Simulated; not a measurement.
**SnS (F-43m): following an unstable mode**

Wanted: the energy along a soft mode of SnS (F-43m) and the structure at the end.

Calculated with an electronic-structure code; DFT PBEsol, scalar-relativistic, plane waves, PAW; PAW set soft_1.

## Step 1: The structure

Symmetry: F-43m, No. 216, cubic system. The conventional cell has a = 6.419 Å, b = 6.419 Å, c = 6.419 Å, α = 90.00°, β = 90.00°, γ = 90.00°. Nearest to Sn lie 4 S at 2.78 Å. S has 4 Sn at 2.78 Å nearest. Farther neighbours and most contacts between anions are not listed.

## Step 2: Response at finite wavevector

The cell comes from relaxations at this level that are not shown. Stability and thermal properties need the whole zone. Linear response on a 4×4×4 q mesh gives force constants as far as a supercell of that size would.

Input file input.yaml:

```yaml
crystal:
  lattice:
    - [0.0, 3.2093021643, 3.2093021643]
    - [3.2093021643, 0.0, 3.2093021643]
    - [3.2093021643, 3.2093021643, 0.0]
  atoms:
    - { symbol: Sn, position: [0.0, 0.0, 0.0] }
    - { symbol: S, position: [0.75, 0.75, 0.75] }
kpoints:
  mp_grid: { grid: [12, 12, 12] }
hamiltonian:
  xc: pbesol
  pseudopotentials: { kind: paw, paw: { folder: soft_1 }, xc_functional: pbe }
scf:
  occupations: { method: methfessel_paxton, width: 0.2 }
output:
  eigenvalues: true
phonons:
  method: dfpt
  qmesh: [4, 4, 4]
  temperatures: { t_max: 1000, t_step: 50 }
  qpath:
    path:
      - [[0.0, 0.0, 0.0], [-0.5, -0.5, 0.0], [-0.375, -0.375, 0.25]]
      - [[-0.375, 0.0, 0.375], [0.0, 0.0, 0.0], [0.0, 0.0, 0.5], [-0.5, -0.25, 0.25], [-0.5, -0.5, 0.0]]
    npoints: 10
```

Started as:

```bash
$ dft run input.yaml --threads 4 --pin off --max-ram 10240MiB --backend cpu --events-out ev --progress --plain --runs-dir out
```

Numbers of over 12 decimals in the logs are rounded to 6 here.

Output:

```text
Warning: phonons: the dynamical matrix that this run interpolates holds no multipole term above the dipole-dipole one, and a site of this crystal is no centre of inversion, so its interpolated transverse optical and acoustic branches and sound speeds can stay off near Gamma, and the density of states and the thermodynamics with them. What a run solves at a wave vector of phonons.qpoints, Gamma apart, where the deck admits one, is free of this, and under fd what a larger phonons.supercell samples
Engine: dft, x86_64-unknown-linux-gnu
Pseudopotentials: kind: paw
Pseudopotential: Sn, paw, valence charge 14, recommended cutoff 420 eV (normal), soft_1/Sn.paw
Pseudopotential: S, paw, valence charge 6, recommended cutoff 420 eV (normal), soft_1/S.paw
Functional definition: PBEsol
  exchange = pbesol_x
  correlation = pbesol_c
Crystal: 2 atoms, lattice volume = 66.109 Å³
Basis set: ecut = 420 eV, 1291 PW (Γ), exchange–correlation on 64×64×64 points (8 copies of the dense FFT grid, shifted against one another)
Bands: 14, of which v1, the nominal top of the filled ones, is band 10 counted from 1 (9 counted from 0)
Symmetry: 24 space group operations
k-points: 72 of 1728 (time reversal used)
Non-local potential: Sn, projectors of the file, l = 0: 2, l = 1: 2, l = 2: 2, l = 3: 1
Non-local potential: S, projectors of the file, l = 0: 2, l = 1: 2, l = 2: 1
PAW form: soft (Blöchl's): semilocal exchange-correlation on the pseudo side does not see the compensation charge
PAW frozen core: Sn, regenerated for the run's functional, and the local potential with it (the file was generated under x = pbe(κ = 0.804, μ = 0.219515), c = pbe(β = 0.066725))
PAW frozen core: S, regenerated for the run's functional, and the local potential with it (the file was generated under x = pbe(κ = 0.804, μ = 0.219515), c = pbe(β = 0.066725))
PAW one-centre angular grid: Sn, 590 points (default); XC on 64 Gauss nodes
PAW one-centre angular grid: S, 110 points (default); XC on 64 Gauss nodes
Initial density: superposition of atomic densities (chi_scale 0.1, normalization cell, long waves kept (reshape's long-wave potential 0.00 eV rms))
Initial wavefunctions: pseudopotential atomic-orbital guess
Functional: x = pbesol(κ = 0.804, μ = 0.123457), c = pbesol(β = 0.046)
SCF iter   1: F=—  HF=-6835.078127 eV  |F-HF|=—  |Δ(HF+E_count)|=         —  Δρ=1.84e-2  dr2=4.55e-1  ethr=3.10e-3  ⟨swp⟩=6.3  Hψ=6509  notcnv=0
preconditioner: auto → none  [insulator: Δε(μ)=0.224 eV  Ē_g=9.127 eV  σ=0.200 eV  W_gap=0.65  n_scr=14 (ndim 8)  ℏωp=14.4 eV  f_vac=0.022  D(μ)=0.07/eV (n_scr^D=0)  ε∞_Penn≈3.5]
SCF iter   2: F=—  HF=-6834.984824 eV  |F-HF|=—  |Δ(HF+E_count)|=   9.33e-2  S|Δr|=    0.00e0  Δρ=1.10e-2  dr2=1.00e-1  ethr=2.28e-3  ⟨swp⟩=2.3  Hψ=2003  notcnv=0
SCF iter   3: F=—  HF=-6834.965894 eV  |F-HF|=—  |Δ(HF+E_count)|=   1.89e-2  S|Δr|=    0.00e0  Δρ=4.22e-3  dr2=1.84e-2  ethr=5.02e-4  ⟨swp⟩=2.0  Hψ=1256  notcnv=0
SCF iter   4: F=—  HF=-6834.964379 eV  |F-HF|=—  |Δ(HF+E_count)|=   1.52e-3  S|Δr|=    0.00e0  Δρ=1.68e-3  dr2=2.60e-3  ethr=9.18e-5  ⟨swp⟩=1.2  Hψ=1100  notcnv=0
SCF iter   5: F=—  HF=-6834.964239 eV  |F-HF|=—  |Δ(HF+E_count)|=   1.40e-4  S|Δr|=    0.00e0  Δρ=3.37e-4  dr2=8.64e-5  ethr=1.30e-5  ⟨swp⟩=2.0  Hψ=1517  notcnv=0
SCF iter   6: F=—  HF=-6834.964260 eV  |F-HF|=—  |Δ(HF+E_count)|=   2.16e-5  S|Δr|=    0.00e0  Δρ=5.56e-5  dr2=4.24e-6  ethr=4.32e-7  ⟨swp⟩=2.8  Hψ=1745  notcnv=0
SCF iter   7: F=—  HF=-6834.964262 eV  |F-HF|=—  |Δ(HF+E_count)|=   1.26e-6  S|Δr|=    0.00e0  Δρ=7.50e-6  dr2=6.05e-8  ethr=2.12e-8  ⟨swp⟩=2.1  Hψ=1213  notcnv=0
SCF iter   8: F=—  HF=-6834.964261 eV  |F-HF|=—  |Δ(HF+E_count)|=   3.55e-7  S|Δr|=    0.00e0  Δρ=8.54e-7  dr2=2.76e-10  ethr=3.03e-10  ⟨swp⟩=3.1  Hψ=1612  notcnv=0
SCF iter   9: F=-6834.964261 eV  HF=-6834.964261 eV  |F-HF|=0.00e0  |Δ(HF+E_count)|=  2.35e-10  S|Δr|=    0.00e0  Δρ=5.11e-8  dr2=1.40e-12  ethr=1.00e-12  ⟨swp⟩=6.1  Hψ=5714  notcnv=0
SCF 1 converged in 9 iterations: F = -6834.964261 eV  dr2 = 1.40e-12
  greatest PAW one-centre occupation: 0.992 electrons in one spin orbital (limit 2), on the Sn atom at site 0 (counted from 0), in its partial waves of l = 2
Initial density: read from a saved state, or passed on in memory by an earlier SCF of this step, an earlier step, the calling program or the single point that the run made first
iter 1 solved again at ethr=3.34e-7 eV; its pass at ethr=3.10e-3 eV (dr2=6.67e-5 eV) is discarded
SCF iter   1: F=—  HF=-6834.964262 eV  |F-HF|=—  |Δ(HF+E_count)|=         —  Δρ=4.37e-7  dr2=1.55e-10  ethr=3.34e-7  ⟨swp⟩=4.4  Hψ=10178  notcnv=0
eigensolver tolerance schedule: the retry pair's looser diagonalisation over-reported the residual by 431300.49 of it (diagonalisation noise at an unbounded share of the residual, at the tolerance the schedule requests for it); recorded, not acted on — ethr = c·dr2/N_el stays at c = 1.0e-1
preconditioner: auto → Kerker (q_TF=auto, 2.235 Å⁻¹)  [metal: Δε(μ)=0.066 eV  Ē_g=8.936 eV  σ=0.200 eV  W_gap=0.27  n_scr=14 (ndim 8)  ℏωp=14.4 eV  f_vac=0.098  D(μ)=0.30/eV (n_scr^D=0)]
SCF iter   2: F=—  HF=-6834.964261 eV  |F-HF|=—  |Δ(HF+E_count)|=   5.14e-7  S|Δr|=    0.00e0  Δρ=2.52e-7  dr2=5.03e-11  ethr=1.00e-12  ⟨swp⟩=5.2  Hψ=3035  notcnv=0
SCF iter   3: F=—  HF=-6834.964261 eV  |F-HF|=—  |Δ(HF+E_count)|=  2.36e-11  S|Δr|=    0.00e0  Δρ=1.44e-7  dr2=1.66e-11  ethr=1.00e-12  ⟨swp⟩=1.0  Hψ=1008  notcnv=0
SCF iter   4: F=-6834.964261 eV  HF=-6834.964261 eV  |F-HF|=1.82e-12  |Δ(HF+E_count)|=  5.46e-12  S|Δr|=    0.00e0  Δρ=5.32e-8  dr2=2.05e-12  ethr=1.00e-12  ⟨swp⟩=4.0  Hψ=3194  notcnv=0
SCF 2 converged in 4 iterations: F = -6834.964261 eV  dr2 = 2.05e-12
phonons: the bands overlap, so this run is a metal and interpolates without the dipole-dipole term. If the crystal is really an insulator or semiconductor, its LO-TO splitting is missing
NSCF: frozen V_eff on 72 k-points
WARN: eigensolver did not converge in 33 slots of this pass, the one above among them; of largest residual over every band (k=24): 1 band(s) unlocked (lowest unlocked band 13, counted from 0; max residual 1.51e-1 eV among the unlocked bands, 1.51e-1 eV over every band); of lowest unlocked band (k=2): band 13
NSCF: frozen V_eff on 163 k-points
DFPT response loops at q = (0, 0, 0) (fractional): preconditioner auto → Kerker (q_TF=auto, 2.235 Å⁻¹) (partly filled bands, converged f_vac=0.098); β = 1.00, the filter's whole step (`scf.mixing.beta` (0.50) is not read by the response loops under this deck's `scf.mixing.preconditioner`; to damp them name `kerker` or `kerker_dos`, under which they read `scf.mixing.beta`, and type it under 1.00, their step now; both keys bind the ground state too); Broyden in place of MSR1
NSCF: frozen V_eff on 1872 k-points
DFPT response loops at q = (0, 0, 0.25) (fractional): mixed as the last ones told, above
NSCF: frozen V_eff on 952 k-points
DFPT response loops at q = (0, 0, -0.5) (fractional): mixed as the last ones told, above
NSCF: frozen V_eff on 1020 k-points
DFPT response loops at q = (0, 0.25, 0.25) (fractional): mixed as the last ones told, above
NSCF: frozen V_eff on 3456 k-points
DFPT response loops at q = (0, 0.25, -0.5) (fractional): mixed as the last ones told, above
NSCF: frozen V_eff on 1872 k-points
DFPT response loops at q = (0, 0.25, -0.25) (fractional): mixed as the last ones told, above
NSCF: frozen V_eff on 560 k-points
DFPT response loops at q = (0, -0.5, -0.5) (fractional): mixed as the last ones told, above
NSCF: frozen V_eff on 1020 k-points
DFPT response loops at q = (0.25, -0.5, -0.25) (fractional): mixed as the last ones told, above
SCF converged after 9 iterations
Stability not checked: this state was not tested for a lower state beside it, because cold or Methfessel-Paxton smearing, or corrected tetrahedra, fill the levels in a way that the test cannot read (fill_not_monotonic; see scf.lower_state_search)
Free energy (F): -6834.964261 eV
Harris-Foulkes:  -6834.964261 eV  (|F-HF|=0.00e0)
Internal energy: -6834.965710 eV  (E = F + TS)
E sigma→0 (E₀):  -6834.964623 eV
Entropy (-TS):   0.001448 eV (0.724 meV/atom)
Fermi energy:    5.331990 eV
--- Per-component energies (eV) ---
  E_band       = -165.457084
  E_kinetic    = 270.044767
  E_local      = -1564.737790  (includes V_loc(G=0)·N_el)
  E_nonlocal   = 182.284323
  E_hartree    = 719.100425
  E_xc         = -211.590750
  E_vxc        = -161.189130  (∫ρ·V_xc dr)
  E_paw        = -4886.139758  (= ΣΔE_a)
  E_vpaw       = -330.060357  (= ΣTr[D̂ρ^β])
  E_aug_tail   = 0.000287  (compensation charges beyond the density's cutoff)
  E_ewald      = -1344.274002
  E_core_change = 0.346789  (= ΣΔE_core)
  E_smearing   = 0.001448  (= −TS)
  E_closure    = 0.000000  (closes the sum)
  Σ components = -6834.964261   (vs F -6834.964261, Δ=0.00e0)
--- Band table (eV; the first three rows and the last of 72) ---
  k-point 0: bands = [... 6 lower, 0.3877, 2.7424, 2.7424, 2.7424, 7.0419, 7.0419, 7.0419, 10.6283]
  k-point 1: bands = [... 6 lower, 0.1562, 2.7010, 2.7010, 2.8865, 6.9867, 7.1164, 7.1164, 10.9468]
  k-point 2: bands = [... 6 lower, -0.3689, 2.5944, 2.5944, 3.1299, 6.9927, 7.3025, 7.3025, 11.6277]
  k-point 71: bands = [... 6 lower, -2.2092, 1.1841, 1.2639, 5.3672, 7.2954, 7.2981, 9.6106, 10.5697]
--- Phonons (Γ-DFPT): 2 representative perturbations + reference (Σ response iterations 6) ---
  ASR residual: 2.512e-5 → 0.000e0 eV/Å²; symmetrization residual: 1.745e-6 eV/Å²
  ASR residual per site (eV/Å²): 4.78e-6 2.51e-5
  Γ frequencies (cm⁻¹): 0.00 0.00 0.00 152.89 152.89 152.89
--- Phonons (arbitrary-q DFPT): 8 irreducible q on the 4×4×4 mesh ---
  q = [0.0000, 0.0000, 0.0000] (star 1, of the zone-centre solve; hermiticity 1.61e-6, symmetrization 5.73e-12): -0.00 0.00 0.00 152.89 152.89 152.89
  q = [0.0000, 0.0000, 0.2500] (star 8, 2 solved perturbations on 936 of 1728 k-point pairs; hermiticity 7.69e-7, symmetrization 8.71e-13): -25.18 -25.18 52.71 142.69 142.69 189.00
  q = [0.0000, 0.0000, -0.5000] (star 4, 2 solved perturbations on 476 of 1728 k-point pairs; hermiticity 1.12e-6, symmetrization 2.23e-7): -30.07 -30.07 102.34 133.05 133.05 175.94
  q = [0.0000, 0.2500, 0.2500] (star 6, 4 solved perturbations in 1608 linear systems a pass and spin channel, the states on 510 of 1728 k-point pairs; hermiticity 2.13e-6, symmetrization 4.01e-13): -76.29 -76.29 75.99 104.18 104.18 198.70
  q = [0.0000, 0.2500, -0.5000] (star 24, 4 solved perturbations in 5328 linear systems a pass and spin channel, the states on 1728 of 1728 k-point pairs; hermiticity 1.31e-6, symmetrization 3.05e-8): -81.73 -71.75 90.05 98.54 107.52 192.70
  q = [0.0000, 0.2500, -0.2500] (star 12, 4 solved perturbations in 2892 linear systems a pass and spin channel, the states on 936 of 1728 k-point pairs; hermiticity 1.48e-6, symmetrization 7.85e-12): -85.25 -32.08 83.48 106.55 130.33 176.88
  q = [0.0000, -0.5000, -0.5000] (star 3, 4 solved perturbations in 886 linear systems a pass and spin channel, the states on 280 of 1728 k-point pairs; hermiticity 1.78e-6, symmetrization 1.96e-8): -120.43 -120.43 77.09 77.09 102.40 186.29
  q = [0.2500, -0.5000, -0.2500] (star 6, 4 solved perturbations in 1544 linear systems a pass and spin channel, the states on 510 of 1728 k-point pairs; hermiticity 1.73e-6, symmetrization 2.16e-7): -103.19 -91.94 78.70 89.38 114.83 190.64
  sum rule: each row above includes the acoustic sum rule's correction from the zone centre's row sums; it moved no ω² by more than (0.46 cm⁻¹)²
  mesh force constants: q→R imaginary residual 2.84e-18; ASR residual 2.512e-5 → 0.000e0 eV/Å²; symmetrization residual 1.332e-15 eV/Å²
  interpolated dispersion: 62 rows × 6 modes
  density of states and harmonic sums: on the 20×20×20 q-mesh, interpolated from the force constants of a 4×4×4 supercell (no non-analytic term)
  largest difference from the sums on the solved wave vectors: F 4.62e-3 eV, S 6.08e-6 and C_V 1.46e-6 eV/K
  zero-point energy: 0.030683 eV/cell   skipped modes (ω ≤ 0): 512, of them read as no rigid motion or as one in doubt: 509 (1.998e0 modes/cell left out, lowest -120.43 cm⁻¹)   left out of the sums: 3.33e-1 of the cell's modes: C_V's classical limit lies that fraction below 3 k_B per atom; for a crystal, a wire or a layer, F and S can be off by more, and a phonons.interpolated_qmesh denser along its periods is the remedy for the sampling
```

It took 99 s on 4 threads of AMD EPYC 9B45 (Zen 5), shared host; peak memory 3.4 GiB; 6.3 min of CPU time.

In the SCF lines HF is the Harris–Foulkes energy and dr2 the Hartree energy of the density residual, in eV; the loop may stop once dr2 is under the threshold and the program's other checks hold. Hψ counts applications of the Hamiltonian.

This step gave:

```
volume per atom                                         : 33.05 Å³
gap on the k-mesh                                       : 0 eV
sum-rule residual before enforcement                    : 2.51e-5 eV/Å²
lowest frequency on the path                            : -120.4 cm⁻¹
point group                                             : -43m
highest frequency on the path or at a solved wavevector : 199.6 cm⁻¹
highest optical mode at the zone centre (no LO-TO term) : 152.9 cm⁻¹
lowest optical zone-centre mode                         : 152.9 cm⁻¹
lowest mode on the q mesh (acoustic modes at Γ apart)   : -120.4 cm⁻¹
```

Frequencies (cm⁻¹) solved at each irreducible wavevector; negative means imaginary. Frequencies by wavevector, by row:

| q in reciprocal lattice units | star | mode 1 | mode 2 | mode 3 | mode 4 | mode 5 | mode 6 |
| --- | --- | --- | --- | --- | --- | --- | --- |
| 0 0 0 | 1 | 0 | 0 | 0 | 152.9 | 152.9 | 152.9 |
| 0 0 0.25 | 8 | -25.2 | -25.2 | 52.7 | 142.7 | 142.7 | 189 |
| 0 0 -0.5 | 4 | -30.1 | -30.1 | 102.3 | 133.1 | 133.1 | 175.9 |
| 0 0.25 0.25 | 6 | -76.3 | -76.3 | 76 | 104.2 | 104.2 | 198.7 |
| 0 0.25 -0.5 | 24 | -81.7 | -71.8 | 90 | 98.5 | 107.5 | 192.7 |
| 0 0.25 -0.25 | 12 | -85.2 | -32.1 | 83.5 | 106.5 | 130.3 | 176.9 |
| 0 -0.5 -0.5 | 3 | -120.4 | -120.4 | 77.1 | 77.1 | 102.4 | 186.3 |
| 0.25 -0.5 -0.25 | 6 | -103.2 | -91.9 | 78.7 | 89.4 | 114.8 | 190.6 |

Interpolated from a 4×4×4 q mesh. The phonon branches at the labelled points (cm⁻¹):

| point | branch 1 | branch 2 | branch 3 | branch 4 | branch 5 | branch 6 |
| --- | --- | --- | --- | --- | --- | --- |
| Γ | 0 | 0 | 0 | 153 | 153 | 153 |
| halfway | -76 | -76 | 76 | 104 | 104 | 199 |
| X | -120 | -120 | 77 | 77 | 102 | 186 |
| halfway | -116 | -108 | 78 | 80 | 107 | 189 |
| U | -109 | -77 | 81 | 92 | 113 | 191 |
| jump to K | -109 | -77 | 81 | 92 | 113 | 191 |
| halfway | -60 | -20 | 67 | 118 | 142 | 180 |
| Γ | 0 | 0 | 0 | 153 | 153 | 153 |
| halfway | -25 | -25 | 53 | 143 | 143 | 189 |
| L | -30 | -30 | 102 | 133 | 133 | 176 |
| halfway | -80 | -48 | 93 | 108 | 115 | 187 |
| W | -103 | -92 | 79 | 89 | 115 | 191 |
| halfway | -109 | -104 | 78 | 83 | 110 | 190 |
| X | -120 | -120 | 77 | 77 | 102 | 186 |

The phonon branches as a text plot (rows in cm⁻¹):

```
    193 |    ***************                ***       ***********
    180 |   *               ********      **   *******
    166 |  *                        *    *
    153 |***                     ***********
    140 |   *                  ** **        ******
    126 |    **              **  *                ****
    113 |              **********                   ***********
    100 |      * ******    *                    *********      **
     86 |       ****   ********                *       ********
     73 |      *    *****      **             *          ********
     60 |    **                  *           *
     46 |   *                     **       **
     33 |  *                        *     *
     20 | *                          *   *
      6 |*                           ****
     -7 |                        ****   **
    -20 | *                    **    *    ***
    -34 |  *                 **   ***        ********
    -47 |   *               *    *                  ***
    -60 |    **            *    *                    * **
    -74 |      *          *    *                      *
    -87 |       *        *   **                        * ***
   -100 |        *      *  **                           ******
   -114 |         *********                                   ***
         Γ           X  U|K            Γ         L        W     X
```

Symmetry leaves 8 wavevectors to solve. The lowest mode among them, the acoustic zeros apart, lies at q = (0, -0.5, -0.5) and is imaginary, 120.4i cm⁻¹, so the energy falls along it.

## Step 3: The mode frozen in, largest atomic shift 0 Å

The mode followed lies at q = (0, -0.5, -0.5) with frequency 120.4i cm⁻¹ and is 2-fold degenerate, the softest among the wavevectors solved. At small amplitude the distorted cell has space group no. 4 by a symmetry search on the positions. The undistorted cell that holds it gives the zero of energy on the same k mesh.

System of this step: SnS. It takes space group F-43m (No. 216, cubic). Conventional cell: a = 6.419 Å, b = 6.419 Å, c = 6.419 Å, α = 90.00°, β = 90.00°, γ = 90.00°. Nearest to Sn lie 4 S at 2.78 Å. Nearest to S lie 4 Sn at 2.78 Å. Farther neighbours and most contacts between anions are not listed.

input.yaml, the sections that differ from step 2:

```yaml
crystal:
  lattice:
    - [0.0, -3.2093021643, -3.2093021643]
    - [0.0, 3.2093021643, -3.2093021643]
    - [6.4186043287, 0.0, 0.0]
  atoms:
    - { symbol: Sn, position: [0.5, 0.5, 0.5] }
    - { symbol: Sn, position: [0.0, 0.0, 0.0] }
    - { symbol: S, position: [1.0, 0.5, 0.25] }
    - { symbol: S, position: [0.5, 0.0, 0.75] }
kpoints:
  mp_grid: { grid: [10, 10, 8] }
output:
  forces: true
  stress: true
  eigenvalues: true
# hamiltonian, scf: as in step 2
# phonons: removed
```

Output:

```text
[...]
Crystal: 4 atoms, lattice volume = 132.218 Å³
Basis set: ecut = 420 eV, 2589 PW (Γ), exchange–correlation on 64×64×90 points (8 copies of the dense FFT grid, shifted against one another)
Bands: 24, of which v1, the nominal top of the filled ones, is band 20 counted from 1 (19 counted from 0)
Symmetry: 16 space group operations
[...]
P = ⅓ Tr σ = -0.0148 GPa (-0.148 kbar)
--- Band table (eV; the first three rows and the last of 105) ---
  k-point 0: bands = [... 16 lower, 2.7416, 2.7418, 2.7418, 4.7019, 5.2678, 7.0418, 7.0418, 7.0418]
  k-point 1: bands = [... 16 lower, 2.6761, 2.6761, 2.9239, 4.6939, 5.3058, 6.8969, 7.1474, 7.1474]
  k-point 2: bands = [... 16 lower, 2.5021, 2.5021, 3.3447, 4.6518, 5.4133, 6.5604, 7.4401, 7.4401]
  k-point 104: bands = [... 16 lower, 1.2634, 1.2634, 5.3666, 5.3666, 7.2948, 7.2948, 7.2979, 7.2979]
[key lines of the parts left out:]
SCF converged after 9 iterations
Free energy (F): -13669.928884 eV
Fermi energy:    5.330029 eV
```

Elapsed: 2.5 s, on 4 threads; peak memory 0.6 GiB.

This step gave:

- pressure: -0.01479 GPa
- energy from the undistorted cell: 0 meV/atom

The run ends at a pressure of -0.01 GPa.

[end of part 1 of 3]

[Logs are printed without paths, hosts, clocks, repeated set-up lines and the standing remarks that a program may print on its own settings, such as how far it seeks lower states.]

[Hosts, paths, dates, database ids (printed as entryN), source tags and the programs' standing remarks are cut or masked in the printed files.]
